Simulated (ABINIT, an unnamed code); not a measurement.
# GaP (F-43m): elastic constants by linear response, part 2 of 3

How stiff is GaP (F-43m), and how do its ions respond?

ABINIT 10.8.3; DFT LDA, scalar-relativistic, plane waves, PseudoDojo norm-conserving pseudopotentials.

So far, gap on the k-mesh (eV): step 2 (a probe with smearing) 1.50; step 5 (empty bands) 1.44. The relaxed cell has a = 5.388 Å (conventional setting).

**6. Zone-centre response**

The derivative of the wavefunctions by k comes first, since the response to a field is built on it; then the field and the displacements that symmetry doesn't supply are solved at q = 0. Strain perturbations add the elastic and piezoelectric tensors.

It reads the wavefunctions written in step 4.

Input file dfpt_gamma.abi:

```
ndtset 2

# common to the responses
getwfk_filepath "gso_WFK"
kptopt 2
nqpt 1
qpt 0.0 0.0 0.0
asr 0
chneut 0

# d/dk
rfelfd1 2
rfdir1 1 1 1
iscf1 -3
tolwfr1 1.0d-20

# displacements, field, strain
rfphon2 1
rfatpol2 1 2
rfdir2 1 1 1
rfelfd2 3
getddk2 1
rfstrs2 3
tolvrs2 1.0d-10
prtwf2 0

# basis, mesh and filling
ecut 44.0
ecutsm 3.0
ngkpt 6 6 6
nshiftk 4
shiftk 
    0.5 0.5 0.5
    0.5 0.0 0.0
    0.0 0.5 0.0
    0.0 0.0 0.5
istwfk *1
occopt 1
nband 9
nstep 100
diemac 9.0
prtebands 0
prtgsr 0
useylm 1

# cell and atoms
acell 3*1.0 Angstrom
rprim 
    0.0 2.693798981 2.693798981
    2.693798981 0.0 2.693798981
    2.693798981 2.693798981 0.0
ntypat 2
znucl 31 15
natom 2
typat 1 2
xred 
    0.0 0.0 0.0
    0.25 0.25 0.25
pp_dirpath "./pseudo"
pseudos "Ga.upf, P.upf"
```

Run with:

```sh
$ OMP_NUM_THREADS=1 mpirun -n 4 abinit dfpt_gamma.abi > dfpt_gamma.log
```

Numbers of over 12 decimals in the logs are rounded to 6 here.

dfpt_gamma.abo, the main output file:

```text
[banners, grids, parts of the stress and lines that vanish by symmetry left out]
- input  file    -> dfpt_gamma.abi
- output file    -> dfpt_gamma.abo
- root for input  files -> dfpt_gammai
[...]
DATASET    1 : space group F-4 3 m (#216); Bravais cF (face-center cubic)
[...]
nfft =       91125          nkpt =         432
[...]
DATASET    2 : space group F-4 3 m (#216); Bravais cF (face-center cubic)
[...]
nfft =       91125          nkpt =         432
[...]
== DATASET  1 ==================================================================
[...]
cutoff_energies: {ecut:  44.0, pawecutdg:  -1.0, }
[...]
- 15.00000   5.00000  180309                  znucl, zion, pspdat
[...]
Perturbation : derivative vs k along direction   1
[...]
-ETOT  1  -42.835289015820     -4.284E+01 1.365E+00 0.000E+00
 ETOT  2  -42.990511359508     -1.552E-01 7.383E-02 0.000E+00
 ETOT  3  -42.993910863054     -3.400E-03 5.103E-03 0.000E+00
 ETOT  4  -42.994081776845     -1.709E-04 6.353E-04 0.000E+00
 ETOT  5  -42.994093998400     -1.222E-05 5.553E-05 0.000E+00
[...]
At SCF step   22   max residual=  1.00E-20 < tolwfr=  1.00E-20 =>converged.
[...]
Perturbation : derivative vs k along direction   2
[...]
-ETOT  1  -42.835289015522     -4.284E+01 1.365E+00 0.000E+00
[...]
At SCF step   22   max residual=  1.00E-20 < tolwfr=  1.00E-20 =>converged.
[...]
Perturbation : derivative vs k along direction   3
[...]
-ETOT  1  -42.835289015224     -4.284E+01 1.365E+00 0.000E+00
[...]
At SCF step   22   max residual=  1.00E-20 < tolwfr=  1.00E-20 =>converged.
[...]
1        1       1.8447651065   -0.0000000000
     1        2       0.9223825533   -0.0000000000
     1        3       0.9223825532   -0.0000000000
     2        1       0.9223825533   -0.0000000000
     2        2       1.8447651065   -0.0000000000
     2        3       0.9223825532   -0.0000000000
     3        1       0.9223825532   -0.0000000000
     3        2       0.9223825532   -0.0000000000
     3        3       1.8447651065   -0.0000000000
[...]
== DATASET  2 ==================================================================
[...]
cutoff_energies: {ecut:  44.0, pawecutdg:  -1.0, }
[...]
Perturbation : displacement of atom   1   along direction   1
[...]
-ETOT  1   23.818733892876     -3.102E+04 3.377E+01 1.292E+02
[...]
At SCF step   11       vres2   =  3.70E-11 < tolvrs=  1.00E-10 =>converged.
[...]
Perturbation : displacement of atom   2   along direction   1
[...]
-ETOT  1   6.141401     -1.808E+02 2.118E+00 1.088E+03
[...]
At SCF step   10       vres2   =  3.37E-11 < tolvrs=  1.00E-10 =>converged.
[...]
Perturbation : homogeneous electric field along direction   1
[...]
-ETOT  1  -220.18507699071     -2.202E+02 5.987E+01 5.895E+04
[...]
At SCF step   12       vres2   =  4.05E-11 < tolvrs=  1.00E-10 =>converged.
[...]
-ETOT  1   16.387303697317     -1.600E+02 1.535E+00 4.543E+04
[...]
At SCF step   11       vres2   =  9.17E-11 < tolvrs=  1.00E-10 =>converged.
[...]
-ETOT  1   16.384150594522     -1.600E+02 1.535E+00 4.542E+04
[...]
-ETOT  1   16.386638325321     -1.600E+02 1.606E+00 4.543E+04
[...]
-ETOT  1   3.922827     -1.045E+02 3.488E-01 1.585E+04
[...]
-ETOT  1   3.923219     -1.045E+02 3.488E-01 1.585E+04
[...]
At SCF step   10       vres2   =  1.56E-11 < tolvrs=  1.00E-10 =>converged.
[...]
-ETOT  1   3.922948     -1.045E+02 3.488E-01 1.585E+04
[...]
ETOT  9  0.863693     -1.673E-10 3.393E-10 4.155E-09
 ETOT 10  0.863693     -9.152E-12 1.831E-11 1.460E-11
 At SCF step   10       vres2   =  1.46E-11 < tolvrs=  1.00E-10 =>converged.
[...]
Dielectric tensor, in cartesian coordinates,
[...]
1    4   1    4        10.7631662317        -0.0000000000
   1    4   2    4         0.0000000000        -0.0000000000
   1    4   3    4         0.0000000000        -0.0000000000
   2    4   1    4         0.0000000000        -0.0000000000
   2    4   2    4        10.7631662317        -0.0000000000
   2    4   3    4         0.0000000000        -0.0000000000
   3    4   1    4         0.0000000000        -0.0000000000
   3    4   2    4         0.0000000000        -0.0000000000
   3    4   3    4        10.7631662317        -0.0000000000
  Effective charges, in cartesian coordinates,
[...]
1    1   1    4         2.0463849615         0.0000000000
   2    1   1    4        -0.0000000000         0.0000000000
   3    1   1    4         0.0000000000         0.0000000000
   1    2   1    4        -2.0550101896         0.0000000000
   2    2   1    4         0.0000000000         0.0000000000
[...]
Effective charges, in cartesian coordinates,
[...]
Rigid-atom elastic tensor , in cartesian coordinates,
[...]
Rigid-atom proper piezoelectric tensor, in cartesian coordinates,
[...]
2    4   2    6        -0.0135123695         0.0000000000
   2    4   3    6         0.0000000000         0.0000000000
   3    4   1    5        -0.0000000000         0.0000000000
   3    4   2    5        -0.0000000000         0.0000000000
   3    4   3    5         0.0000000000         0.0000000000
   3    4   1    6         0.0000000000         0.0000000000
   3    4   2    6         0.0000000000         0.0000000000
   3    4   3    6        -0.0135123691         0.0000000000
  Phonon wavevector (reduced coordinates) :  0.00000  0.00000  0.00000
 Phonon energies in Hartree :
[...]
Phonon frequencies in cm-1    :
-  8.431548E-01  8.431549E-01  8.431550E-01  3.651007E+02  3.651007E+02
-  3.651007E+02
  Phonon at Gamma, with non-analyticity in the
[...]
Phonon energies in Hartree :
[...]
Phonon frequencies in cm-1    :
-  8.431548E-01  8.431549E-01  8.859332E-01  3.651007E+02  3.651007E+02
-  3.953046E+02
  Phonon at Gamma, with non-analyticity in the
[...]
Phonon energies in Hartree :
[...]
Phonon frequencies in cm-1    :
-  8.431548E-01  8.431550E-01  8.859331E-01  3.651007E+02  3.651007E+02
-  3.953046E+02
  Phonon at Gamma, with non-analyticity in the
[...]
Phonon energies in Hartree :
[...]
Phonon frequencies in cm-1    :
-  8.431549E-01  8.431550E-01  8.859330E-01  3.651007E+02  3.651007E+02
-  3.953046E+02
[...]
fcart2     0.0000000000E+00  0.0000000000E+00  0.0000000000E+00
           strten2     0.0000000000E+00  0.0000000000E+00  0.0000000000E+00
================================================================================
```

Numbers from this step:

```
miss of the charge sum rule                                       : 0.008625 e
largest acoustic frequency at the zone centre before the sum rule : 0.84 cm⁻¹
highest optical zone-centre mode (no LO-TO term)                  : 365.1 cm⁻¹
lowest optical zone-centre mode                                   : 365.1 cm⁻¹
mean high-frequency dielectric constant                           : 10.76
largest Born charge in size (third of the trace)                  : 2.055 e
```

Born charge (rows field, columns displacement), before the sum rule (e), principal values of the symmetric part by kind of site:

```csv
atom,atoms with these values,low,middle,high,mean
Ga1,1,2.05,2.05,2.05,2.05
P2,1,-2.06,-2.06,-2.06,-2.06
```

In full for Ga1:

```
2.05 0.00 0.00
0.00 2.05 0.00
0.00 0.00 2.05
```

High-frequency dielectric tensor:

```
10.76  0.00  0.00
 0.00 10.76  0.00
 0.00  0.00 10.76
```

The acoustic modes at Γ come out as far as 0.8 cm⁻¹ from zero, where they should vanish, a small numerical error; the Born charges miss their sum rule by 0.0086 e, which is good.

**7. Modes with the sum rule**

anaddb reads the merged derivatives, imposes the acoustic sum rule and charge neutrality, and adds the LO-TO term along chosen directions. Relaxed-ion constants follow from the clamped ones, the internal strain and the force constants.

Input file anaddb.abi:

```
ddb_filepath "gamma_DDB"
output_file "anaddb.abo"
outdata_prefix "anaddb"
asr 1
chneut 1
enunit 2
eivec 1
nph1l 1
qph1l 0.0 0.0 0.0 1.0
dieflag 3
nph2l 3
qph2l 
    1.0 0.0 0.0 0.0
    0.0 0.0 1.0 0.0
    1.0 1.0 1.0 0.0
elaflag 3
instrflag 1
piezoflag 3
```

Input file mrgddb.in:

```
gamma_DDB
merged
2
dfpt_gammao_DS2_DDB
gso_DDB
```

Run with:

```sh
$ mrgddb < mrgddb.in > mrgddb.log
$ OMP_NUM_THREADS=1 anaddb anaddb.abi > anaddb.log
```

anaddb.abo, the main output file:

```text
[banners, grids, parts of the stress and lines that vanish by symmetry left out]
-outvars_anaddb: echo values of input variables ----------------------

 Flags :
[...]
Dielectric Tensor and Effective Charges
[...]
Effective charge tensors after
[...]
Phonon wavevector (reduced coordinates) :  0.00000  0.00000  0.00000
 Phonon energies in Hartree :
[...]
Phonon energies in meV     :
-  0.000000E+00  0.000000E+00  0.000000E+00  4.526667E+01  4.526667E+01
-  4.526667E+01
 Phonon frequencies in cm-1    :
-  0.000000E+00  0.000000E+00  0.000000E+00  3.651003E+02  3.651003E+02
-  3.651003E+02
 Phonon frequencies in Thz     :
-  0.000000E+00  0.000000E+00  0.000000E+00  1.094543E+01  1.094543E+01
-  1.094543E+01
 Phonon energies in Kelvin  :
-  0.000000E+00  0.000000E+00  0.000000E+00  5.252979E+02  5.252979E+02
-  5.252979E+02
[...]
-  1  0.00000000E+00  0.00000000E+00  2.33406095E-03
-     0.00000000E+00  0.00000000E+00  0.00000000E+00
-  2  0.00000000E+00  0.00000000E+00  2.33406098E-03
-     0.00000000E+00  0.00000000E+00  0.00000000E+00
[...]
-  1  0.00000000E+00 -2.33406095E-03  0.00000000E+00
-     0.00000000E+00  0.00000000E+00  0.00000000E+00
-  2  0.00000000E+00 -2.33406098E-03  0.00000000E+00
-     0.00000000E+00  0.00000000E+00  0.00000000E+00
[...]
-  1  2.33406096E-03  0.00000000E+00  0.00000000E+00
-     0.00000000E+00  0.00000000E+00  0.00000000E+00
-  2  2.33406099E-03  0.00000000E+00  0.00000000E+00
-     0.00000000E+00  0.00000000E+00  0.00000000E+00
[...]
-  1  0.00000000E+00  0.00000000E+00  1.55568314E-03
-     0.00000000E+00  0.00000000E+00  0.00000000E+00
-  2  0.00000000E+00 -1.16931969E-07 -3.50189603E-03
-     0.00000000E+00  0.00000000E+00  0.00000000E+00
[...]
-  1  0.00000000E+00  1.55568314E-03  0.00000000E+00
-     0.00000000E+00  0.00000000E+00  0.00000000E+00
-  2  0.00000000E+00 -3.50189603E-03  1.16932869E-07
-     0.00000000E+00  0.00000000E+00  0.00000000E+00
[...]
-  1  1.55568314E-03  0.00000000E+00  0.00000000E+00
-     0.00000000E+00  0.00000000E+00  0.00000000E+00
-  2 -3.50189604E-03  0.00000000E+00  0.00000000E+00
-     0.00000000E+00  0.00000000E+00  0.00000000E+00
[...]
-     1         -0.000000    -0.000000    -0.000000     0.000000
-     2         -0.000000     0.000000    -0.000000     0.000000
-     3         -0.000000    -0.000000     0.000000     0.000000
-     4          0.000035     0.000090     2.706641     2.706641
-     5          0.000053     2.706641    -0.000090     2.706641
-     6          2.706641    -0.000053    -0.000035     2.706641
[...]
-   1     Real    0.0000E+00  0.0000E+00  0.0000E+00  0.0000E+00  0.0000E+00  0.0000E+00  0.0000E+00
[...]
-   2     Real    0.0000E+00  0.0000E+00  0.0000E+00  0.0000E+00  0.0000E+00  0.0000E+00  0.0000E+00
[...]
-   3     Real    0.0000E+00  0.0000E+00  0.0000E+00  0.0000E+00  0.0000E+00  0.0000E+00  0.0000E+00
[...]
-   4     Real    1.8245E-14  1.1994E-13  1.0757E-04  4.6778E-14  1.4009E-09  3.5919E-09  1.0757E-04
[...]
-   5     Real    4.1863E-14  1.0757E-04  1.1994E-13  2.1221E-09 -7.0859E-14 -3.5919E-09  1.0757E-04
[...]
-   6     Real    1.0757E-04  4.1865E-14  1.8243E-14 -2.1221E-09 -1.4008E-09  2.7636E-14  1.0757E-04
[...]
Phonon at Gamma, with non-analyticity in the
[...]
Phonon energies in Hartree :
[...]
Phonon energies in meV     :
-  0.000000E+00  0.000000E+00  0.000000E+00  4.526667E+01  4.526667E+01
-  4.900565E+01
 Phonon frequencies in cm-1    :
-  0.000000E+00  0.000000E+00  0.000000E+00  3.651003E+02  3.651003E+02
-  3.952572E+02
 Phonon frequencies in Thz     :
-  0.000000E+00  0.000000E+00  0.000000E+00  1.094543E+01  1.094543E+01
-  1.184951E+01
 Phonon energies in Kelvin  :
-  0.000000E+00  0.000000E+00  0.000000E+00  5.252979E+02  5.252979E+02
-  5.686870E+02
[...]
-  1  0.00000000E+00  0.00000000E+00  2.33406095E-03
-     0.00000000E+00  0.00000000E+00  0.00000000E+00
-  2  0.00000000E+00  0.00000000E+00  2.33406098E-03
-     0.00000000E+00  0.00000000E+00  0.00000000E+00
[...]
Phonon at Gamma, with non-analyticity in the
[...]
Phonon energies in Hartree :
[...]
Phonon energies in meV     :
-  0.000000E+00  0.000000E+00  0.000000E+00  4.526667E+01  4.526667E+01
-  4.900565E+01
 Phonon frequencies in cm-1    :
-  0.000000E+00  0.000000E+00  0.000000E+00  3.651003E+02  3.651003E+02
-  3.952572E+02
 Phonon frequencies in Thz     :
-  0.000000E+00  0.000000E+00  0.000000E+00  1.094543E+01  1.094543E+01
-  1.184951E+01
 Phonon energies in Kelvin  :
-  0.000000E+00  0.000000E+00  0.000000E+00  5.252979E+02  5.252979E+02
-  5.686870E+02
[...]
Phonon at Gamma, with non-analyticity in the
[...]
Phonon energies in Hartree :
[...]
Phonon energies in meV     :
-  0.000000E+00  0.000000E+00  0.000000E+00  4.526667E+01  4.526667E+01
-  4.900565E+01
 Phonon frequencies in cm-1    :
-  0.000000E+00  0.000000E+00  0.000000E+00  3.651003E+02  3.651003E+02
-  3.952572E+02
 Phonon frequencies in Thz     :
-  0.000000E+00  0.000000E+00  0.000000E+00  1.094543E+01  1.094543E+01
-  1.184951E+01
 Phonon energies in Kelvin  :
-  0.000000E+00  0.000000E+00  0.000000E+00  5.252979E+02  5.252979E+02
-  5.686870E+02
[...]
-  1  0.00000000E+00  2.33406096E-03  0.00000000E+00
-     0.00000000E+00  0.00000000E+00  0.00000000E+00
-  2  0.00000000E+00  2.33406099E-03  0.00000000E+00
-     0.00000000E+00  0.00000000E+00  0.00000000E+00
[...]
-  1  2.33406096E-03  0.00000000E+00  0.00000000E+00
-     0.00000000E+00  0.00000000E+00  0.00000000E+00
-  2  2.33406099E-03  0.00000000E+00  0.00000000E+00
-     0.00000000E+00  0.00000000E+00  0.00000000E+00
[...]
-  1  2.30353283E-04  9.66617260E-04 -1.19697054E-03
-     0.00000000E+00  0.00000000E+00  0.00000000E+00
-  2 -5.18533130E-04 -2.17588856E-03  2.69442169E-03
-     0.00000000E+00  0.00000000E+00  0.00000000E+00
[...]
-  1  1.24914800E-03 -8.24065796E-04 -4.25082205E-04
-     0.00000000E+00  0.00000000E+00  0.00000000E+00
-  2 -2.81187493E-03  1.85500033E-03  9.56874602E-04
-     0.00000000E+00  0.00000000E+00  0.00000000E+00
[...]
Direction                     Dielectric constant
[...]
Elastic Tensor (clamped ion) (unit:10^2GP):
[...]
Elastic Tensor (relaxed ion) (unit:10^2GP):
[...]
Calculation of the tensor related to piezoelectric effetc
[...]
Proper piezoelectric constants (clamped ion) (unit:c/m^2)
[...]
Increase cutoff energy or k-points sampling.
[...]
Proper piezoelectric constants (relaxed ion) (unit:c/m^2)
[...]
0.00000000     -0.12676015      0.00000000
     -0.00000000     -0.00000000     -0.12676012
-
```

This step gave:

```yaml
mean_static_dielectric_constant: 12.61
highest_mode_moved_by_the_lo_to_term: 395.3 cm⁻¹
```

No LO-TO term; unit eigenvectors of the mass-weighted matrix, from anaddb's displacements. Modes at Γ, with each element's share of the kinetic energy:

```csv
mode,frequency (cm⁻¹),symmetry,Ga %,P %
1,0.0,acoustic,69,31
2,0.0,acoustic,69,31
3,0.0,acoustic,69,31
4,365.1,T2,31,69
5,365.1,T2,31,69
6,365.1,T2,31,69
```

Displacements in mode 5 (365.1 cm⁻¹), the largest set to 1:
```
Ga1  0.00  0.44  0.00
P2   0.00 -1.00  0.00
```

Trace of the oscillator strength, degenerate modes summed. Lines of the infrared spectrum (strongest = 100):

```csv
position (cm⁻¹),lines merged,"IR intensity, relative"
365,3,100
```

Static dielectric tensor (ions relaxed, fixed cell):

```
12.61  0.00  0.00
 0.00 12.61  0.00
 0.00  0.00 12.61
```

C, clamped ions (GPa):

```
142.4  63.7  63.7   0.0   0.0   0.0
 63.7 142.4  63.7   0.0   0.0   0.0
 63.7  63.7 142.4   0.0   0.0   0.0
  0.0   0.0   0.0  96.3   0.0   0.0
  0.0   0.0   0.0   0.0  96.3   0.0
  0.0   0.0   0.0   0.0   0.0  96.3
```

C, relaxed ions (GPa):

```
142.4  63.7  63.7   0.0   0.0   0.0
 63.7 142.4  63.7   0.0   0.0   0.0
 63.7  63.7 142.4   0.0   0.0   0.0
  0.0   0.0   0.0  70.8   0.0   0.0
  0.0   0.0   0.0   0.0  70.8   0.0
  0.0   0.0   0.0   0.0   0.0  70.8
```

Piezoelectric e, clamped ions (C/m²). Tensor:

```csv
field along,xx,yy,zz,yz,xz,xy
x,0,0,0,-0.7731,0,0
y,0,0,0,0,-0.7731,0
z,0,0,0,0,0,-0.7731
```

Piezoelectric e, relaxed ions (C/m²). Tensor:

```csv
field along,xx,yy,zz,yz,xz,xy
x,0,0,0,-0.1268,0,0
y,0,0,0,0,-0.1268,0
z,0,0,0,0,0,-0.1268
```

The rule moves no optical mode by more than 0.1 cm⁻¹.

[end of part 2 of 3]

[Host names and launcher messages were left out of these logs when they were recorded.]

[Logs are printed without paths, hosts, clocks, repeated set-up lines and the standing remarks that a program may print on its own settings, such as how far it seeks lower states.]

[Hosts, paths, dates, database ids (printed as entryN), source tags and the programs' standing remarks are cut or masked in the printed files.]
